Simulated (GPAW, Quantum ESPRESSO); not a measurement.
The Cu K edge of atom 1 in Cu2S (Fm-3m), with 4 S at 2.40 Å (tetrahedral, site symmetry -43m), was computed in 2 ways: excited-electron core hole (neutral cell) and no core hole. Program and functional: Quantum ESPRESSO XSpectra, LDA, Lorentzian half width 0.78 eV up to 4 eV, rising linearly to 1.75 eV at 25 eV (not a setting of the program: the run's 0.4 eV curve was folded afterwards with a further Lorentzian); cells of 3 and 12 atoms (the run without a hole in the smaller).

Each run is counted from its own lowest empty level or Fermi level and scaled to a mean of 1 over its first 20 eV.

```
E (eV)  run 1  run 2
  -2.0   0.10   0.08
  -1.5   0.12   0.09
  -1.0   0.15   0.10
  -0.5   0.20   0.12
   0.0   0.28   0.15
   0.5   0.39   0.20
   1.0   0.51   0.26
   1.5   0.60   0.35
   2.0   0.68   0.43
   2.5   0.85   0.52
   3.0   1.07   0.60
   3.5   1.07   0.71
   4.0   0.94   0.87
   4.5   0.85   0.94
   5.0   0.83   0.91
   5.5   0.83   0.84
   6.0   0.89   0.80
   6.5   0.96   0.81
   7.0   0.99   0.83
   7.5   0.97   0.87
   8.0   0.97   0.93
   8.5   1.01   0.97
   9.0   1.08   1.01
   9.5   1.15   1.06
  10.0   1.20   1.07
  10.5   1.24   1.07
  11.0   1.26   1.11
  11.5   1.27   1.23
  12.0   1.29   1.35
  12.5   1.30   1.41
  13.0   1.30   1.41
  13.5   1.29   1.38
  14.0   1.26   1.35
  14.5   1.24   1.38
  15.0   1.20   1.47
  15.5   1.14   1.53
  16.0   1.06   1.49
  16.5   1.00   1.39
  17.0   0.96   1.27
  17.5   0.94   1.18
  18.0   0.92   1.12
  18.5   0.92   1.09
  19.0   0.95   1.10
  19.5   1.00   1.13
  20.0   1.05   1.18
  20.5   1.07   1.22
  21.0   1.07   1.22
  21.5   1.05   1.19
  22.0   1.04   1.18
  22.5   1.05   1.18
  23.0   1.06   1.21
  23.5   1.08   1.23
  24.0   1.10   1.26
  24.5   1.13   1.28
  25.0   1.14   1.30
  25.5   1.12   1.32
  26.0   1.09   1.32
  26.5   1.06   1.32
  27.0   1.04   1.32
  27.5   1.02   1.31
  28.0   1.00   1.29
  28.5   0.97   1.26
  29.0   0.95   1.24
  29.5   0.95   1.21
  30.0   0.95   1.18
  30.5   0.95   1.15
  31.0   0.95   1.14
  31.5   0.93   1.15
  32.0   0.91   1.16
```

Which run is which?

Run 1: excited-electron core hole (neutral cell) (area from −2 to 6 eV 4.9, main maxima 3.2 eV (1.10), 12.6 eV (1.30), 20.7 eV (1.08) and 25.0 eV (1.14)). Run 2: no core hole (area from −2 to 6 eV 3.8, main maxima 4.6 eV (0.94), 12.7 eV (1.42), 15.6 eV (1.53), 20.7 eV (1.22) and 25.8 eV (1.32)). With each curve scaled to its own mean, the area from −2 to 6 eV with the hole is 4.9 against 3.8, and the centre of weight from −1 to 20 eV moves by -1.0 eV: the hole pulls the absorber's empty states down.

Wall times in the study that this comes from, which may hold more runs than are used here (LDA, Cu2S, cutoff 61 Ry), all on 4 MPI ranks of Arm Neoverse V1, shared host:

| program | run | atoms | k-mesh | core hole | wall time |
| --- | --- | --- | --- | --- | --- |
| Quantum ESPRESSO's pw.x | SCF | 3 | 8×8×8 | – | 8.5 s |
| Quantum ESPRESSO's xspectra.x | absorption spectrum | 3 | 7×7×7 | – | 43 s |
| Quantum ESPRESSO's pw.x | SCF | 12 | 5×5×5 | XCH | 71 s |
| Quantum ESPRESSO's xspectra.x | absorption spectrum | 12 | 4×4×4 | XCH | 90 s |

Each time is that of one step. Some steps read the files of earlier runs, which need not all be listed here.

[Banner, clock and machine lines of the logs are left out without a mark of their own.]

[Logs are printed without paths, hosts, clocks, repeated set-up lines and the standing remarks that a program may print on its own settings, such as how far it seeks lower states.]

[Hosts, paths, dates, database ids (printed as entryN), source tags and the programs' standing remarks are cut or masked in the printed files.]

[Lists of maxima count a maximum above −3 eV only where it reaches 4 % of the highest in the window and stands out from its surroundings by 2 % of it (1.5 % where it reaches 55 %); shoulders and weaker maxima are passed over, and of the rest the first, up to two pre-edge ones and the few strongest are named.]

[This study's Quantum ESPRESSO runs used version 7.5.]
